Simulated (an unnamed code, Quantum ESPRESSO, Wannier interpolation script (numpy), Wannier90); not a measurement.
# Fe4N: anomalous Hall and Nernst conductivities from Wannier functions, part 2 of 4

How large a transverse current does the Berry curvature of Fe4N drive, and how does it follow the filling?

Quantum ESPRESSO and Wannier90; PBE, plane waves, spinors with spin–orbit coupling; Wannier interpolation.

So far. Step 2 (The state with spin–orbit coupling): The run ends ferromagnetic, in the typed pattern.

## 7. Check of the interpolation

Level of this step: PBE plane-wave DFT on spinors with spin-orbit coupling, PseudoDojo norm-conserving fully relativistic potentials; Wannier interpolation (Wannier90).

Before any sum the model is held against the path.

File w.win:

```
(the same file with)
geninterp = true
```

On the command line:

```
OMP_NUM_THREADS=1 postw90.x w > geninterp.out
```

The program printed:

```text
[excerpt: banners, tables of k-points and intermediate centres left out]
                                    SYSTEM
                                    ------
                              Lattice Vectors (Ang)
                    a_1     3.673673   0.000000   0.000000
                    a_2     0.000000   3.673673   0.000000
                    a_3     0.000000   0.000000   3.673673
                   Unit Cell Volume:      49.57943  (Ang^3)
                        Reciprocal-Space Vectors (Ang^-1)
                    b_1     1.710328   0.000000   0.000000
                    b_2     0.000000   1.710328   0.000000
                    b_3     0.000000   0.000000   1.710328
 *----------------------------------------------------------------------------*
 |   Site       Fractional Coordinate          Cartesian Coordinate (Ang)     |
 +----------------------------------------------------------------------------+
 | fe   1   0.00000   0.50000   0.50000   |    0.00000   1.83684   1.83684    |
 | fe   2   0.50000   0.50000   0.00000   |    1.83684   1.83684   0.00000    |
 | fe   3   0.50000   0.00000   0.50000   |    1.83684   0.00000   1.83684    |
 | fe   4   0.00000   0.00000   0.00000   |    0.00000   0.00000   0.00000    |
 | n    1   0.50000   0.50000   0.50000   |    1.83684   1.83684   1.83684    |
 *----------------------------------------------------------------------------*
 *-------------------------------- POSTW90 -----------------------------------*
 |  Number of Wannier Functions               :                80             |
 |  Number of electrons per state             :                 1             |
 |  Scissor shift applied to conduction bands :             0.000             |
 |  Number of valence bands                   :       not defined             |
[... cut ...]
 |  Global interpolation k-points defined     :                 F             |
 *----------------------------------------------------------------------------*
 *----------------------------------------------------------------------------*
 *------------------------Generic Band Interpolation--------------------------*
 |  Compute Properties at given k-points      :                 T             |
 |  Calculate band gradients                  :                 F             |
 |  Write data into a single file             :                 T             |
 *----------------------------------------------------------------------------*
 *---------------------------------- K-MESH ----------------------------------*
 +----------------------------------------------------------------------------+
 |                    Distance to Nearest-Neighbour Shells                    |
 |                    ------------------------------------                    |
 |          Shell             Distance (Ang^-1)          Multiplicity         |
 |          -----             -----------------          ------------         |
 +----------------------------------------------------------------------------+
 | The b-vectors are chosen automatically                                     |
 | The following shells are used:                       1                     |
 +----------------------------------------------------------------------------+
 |                        Shell   # Nearest-Neighbours                        |
 |                        -----   --------------------                        |
 |                          1               6                                 |
 +----------------------------------------------------------------------------+
 | Completeness relation is fully satisfied [Eq. (B1), PRB 56, 12847 (1997)]  |
 +----------------------------------------------------------------------------+
 |                  b_k Vectors (Ang^-1) and Weights (Ang^2)                  |
 |                  ----------------------------------------                  |
 |            No.         b_k(x)      b_k(y)      b_k(z)        w_b           |
 |            ---        --------------------------------     --------        |
 +----------------------------------------------------------------------------+
 |                           b_k Directions (Ang^-1)                          |
 |                           -----------------------                          |
 |            No.           x           y           z                         |
 |            ---        --------------------------------                     |
 +----------------------------------------------------------------------------+
 Reading restart information from file w.chk :
 written on   at 22:52:08 ... done
 *---------------------------------------------------------------------------*
 |                      Generic Band Interpolation routines                  |
 *---------------------------------------------------------------------------*
 |                                All done.                                  |
 *---------------------------------------------------------------------------*
 *===========================================================================*
 *===========================================================================*
 All done: postw90 exiting
[key lines of the parts left out:]
|  Fermi energy (eV)                         :             0.000             |
```

Wannier model against the run's bands. Electronic bands along the path, in eV, zero at the Fermi level; # counts the bands kept:

```csv
point,#30,#31,#32,#33,#34,#35,#36,#37
Γ,-0.64,-0.56,-0.54,-0.51,0.17,0.17,1.79,1.81
halfway,-0.77,-0.65,-0.26,-0.25,0.18,0.19,1.22,1.22
X,-0.67,-0.64,-0.22,0.10,0.12,0.12,0.42,0.42
halfway,-0.91,-0.51,-0.13,-0.12,0.00,0.38,0.50,0.72
M,-0.66,-0.63,-0.03,0.05,0.18,0.39,0.60,0.72
halfway,-0.53,-0.36,-0.19,-0.12,-0.08,0.03,1.06,1.06
Γ,-0.64,-0.56,-0.54,-0.51,0.17,0.17,1.79,1.81
halfway,-0.65,-0.63,0.07,0.09,0.44,0.45,0.49,0.57
R,-0.73,-0.73,-0.62,-0.61,-0.58,-0.25,-0.24,1.50
halfway,-0.88,-0.72,-0.35,0.00,0.07,0.09,0.73,1.18
X,-0.67,-0.64,-0.22,0.10,0.12,0.12,0.42,0.42
```

The same for DFT:

```csv
point,#30,#31,#32,#33,#34,#35,#36,#37
Γ,-0.64,-0.56,-0.54,-0.51,0.17,0.17,1.79,1.81
X,-0.67,-0.64,-0.22,0.10,0.12,0.12,0.42,0.42
M,-0.66,-0.63,-0.03,0.05,0.18,0.39,0.60,0.72
Γ,-0.64,-0.56,-0.54,-0.51,0.17,0.17,1.79,1.81
R,-0.73,-0.73,-0.62,-0.61,-0.58,-0.25,-0.24,1.50
X,-0.67,-0.64,-0.22,0.10,0.12,0.12,0.42,0.42
```

Read from the output:

- miss along the path near the Fermi energy, r.m.s.: 0.0071 eV
- miss along the path near the Fermi energy, largest: 0.0891 eV

## 8. Hall conductivity by postw90

postw90 sums the same curvature point by point at zero temperature, here on a coarse mesh as a check of size and sign.

File w.win:

```
(the same file with)
berry = true
berry_task = ahc
berry_kmesh = 20 20 20
berry_curv_adpt_kmesh = 3
berry_curv_adpt_kmesh_thresh = 50
fermi_energy_min = 18.1060
fermi_energy_max = 20.1060
fermi_energy_step = 0.1
```

On the command line:

```
OMP_NUM_THREADS=1 mpirun -n 16 postw90.x w > ahc.out
```

The program printed:

```text
[excerpt: banners, tables of k-points and intermediate centres left out]
                                    SYSTEM
                                    ------
                              Lattice Vectors (Ang)
                    a_1     3.673673   0.000000   0.000000
                    a_2     0.000000   3.673673   0.000000
                    a_3     0.000000   0.000000   3.673673
                   Unit Cell Volume:      49.57943  (Ang^3)
                        Reciprocal-Space Vectors (Ang^-1)
                    b_1     1.710328   0.000000   0.000000
                    b_2     0.000000   1.710328   0.000000
                    b_3     0.000000   0.000000   1.710328
 *----------------------------------------------------------------------------*
 |   Site       Fractional Coordinate          Cartesian Coordinate (Ang)     |
 +----------------------------------------------------------------------------+
 | fe   1   0.00000   0.50000   0.50000   |    0.00000   1.83684   1.83684    |
 | fe   2   0.50000   0.50000   0.00000   |    1.83684   1.83684   0.00000    |
 | fe   3   0.50000   0.00000   0.50000   |    1.83684   0.00000   1.83684    |
 | fe   4   0.00000   0.00000   0.00000   |    0.00000   0.00000   0.00000    |
 | n    1   0.50000   0.50000   0.50000   |    1.83684   1.83684   1.83684    |
 *----------------------------------------------------------------------------*
 *-------------------------------- POSTW90 -----------------------------------*
 |  Number of Wannier Functions               :                80             |
 |  Number of electrons per state             :                 1             |
 |  Scissor shift applied to conduction bands :             0.000             |
 |  Number of valence bands                   :       not defined             |
[... cut ...]
 ==========   -16.7748     8.1227 -1382.4055
 Fermi energy (ev):   19.1060
  Points triggering refinement:  100( 1.25%)
 AHC (S/cm)       x          y          z
 ==========    30.5794    28.7576  -979.8199
 Fermi energy (ev):   19.2060
  Points triggering refinement:  120( 1.50%)
 AHC (S/cm)       x          y          z
 ==========    -6.2065    -9.6368 -1117.8497
 Fermi energy (ev):   19.3060
  Points triggering refinement:  142( 1.77%)
 AHC (S/cm)       x          y          z
 ==========    10.3259   -14.5418  -490.7785
 Fermi energy (ev):   19.4060
  Points triggering refinement:   51( 0.64%)
 AHC (S/cm)       x          y          z
 ==========     4.5865    -6.0154  -572.0825
 Fermi energy (ev):   19.5060
  Points triggering refinement:   64( 0.80%)
 AHC (S/cm)       x          y          z
 ==========    -0.0663    13.7024  -352.0703
 Fermi energy (ev):   19.6060
  Points triggering refinement:  125( 1.56%)
 AHC (S/cm)       x          y          z
 ==========     3.6027    25.0399  -582.0227
 Fermi energy (ev):   19.7060
  Points triggering refinement:   88( 1.10%)
 AHC (S/cm)       x          y          z
 ==========   -99.2964     1.9667  -694.6803
 Fermi energy (ev):   19.8060
  Points triggering refinement:   40( 0.50%)
 AHC (S/cm)       x          y          z
 ==========    -0.6896    -4.2291  -364.5790
 Fermi energy (ev):   19.9060
  Points triggering refinement:   69( 0.86%)
 AHC (S/cm)       x          y          z
 ==========    -6.8543    -5.0462  -502.0799
 Fermi energy (ev):   20.0060
  Points triggering refinement:   85( 1.06%)
 AHC (S/cm)       x          y          z
 ==========   -11.5848     3.3866  -623.4063
 Fermi energy (ev):   20.1060
  Points triggering refinement:   93( 1.16%)
 AHC (S/cm)       x          y          z
 ==========     2.3892     5.9070  -250.8642
 *===========================================================================*
 *===========================================================================*
 All done: postw90 exiting
```

T = 0 K, mesh [20, 20, 20]. Anomalous Hall conductivity against shift of the Fermi energy, zero at the Fermi energy typed for the model:

```csv
shift of the Fermi energy (eV),yz (S/cm),zx (S/cm),xy (S/cm)
-1.000,7.1,10.7,-271
-0.900,83,63.7,-356
-0.800,23.4,40.7,-375
-0.700,-26.3,-77.9,-859
-0.600,-2.6,-4.2,-662
-0.500,0.6,-3.7,-326
-0.400,2,5.4,-350
-0.300,-2.3,-8.6,-134
-0.200,8.8,6.6,-767
-0.100,-16.8,8.1,-1382
0.000,30.6,28.8,-980
0.100,-6.2,-9.6,-1118
0.200,10.3,-14.5,-491
0.300,4.6,-6,-572
0.400,-0.1,13.7,-352
0.500,3.6,25,-582
0.600,-99.3,2,-695
0.700,-0.7,-4.2,-365
0.800,-6.9,-5,-502
0.900,-11.6,3.4,-623
1.000,2.4,5.9,-251
```

The scan is centred on the Fermi energy typed for the model. At zero temperature and on this coarse mesh it is a rough check: at zero shift it gives (31, 29, -980) S/cm, and the dense sum at 300 K, made further on, gives (0, 0, -1264).

(Continued in part 3 of 4.)

[Logs and program files are shortened in this print: banners, set-up blocks, solver, clock and traceback lines can be left out without a mark of their own.]

[Logs are printed without paths, hosts, clocks, repeated set-up lines and the standing remarks that a program may print on its own settings, such as how far it seeks lower states.]

[Hosts, paths, dates, database ids (printed as entryN), source tags and the programs' standing remarks are cut or masked in the printed files.]

[Where a cell is said to come from a database of computed structures, the database is the Materials Project.]

[Lattice constants of own cells that a recipe calls measured were typed without a cited source.]

[This study's Quantum ESPRESSO runs used version 7.5.]
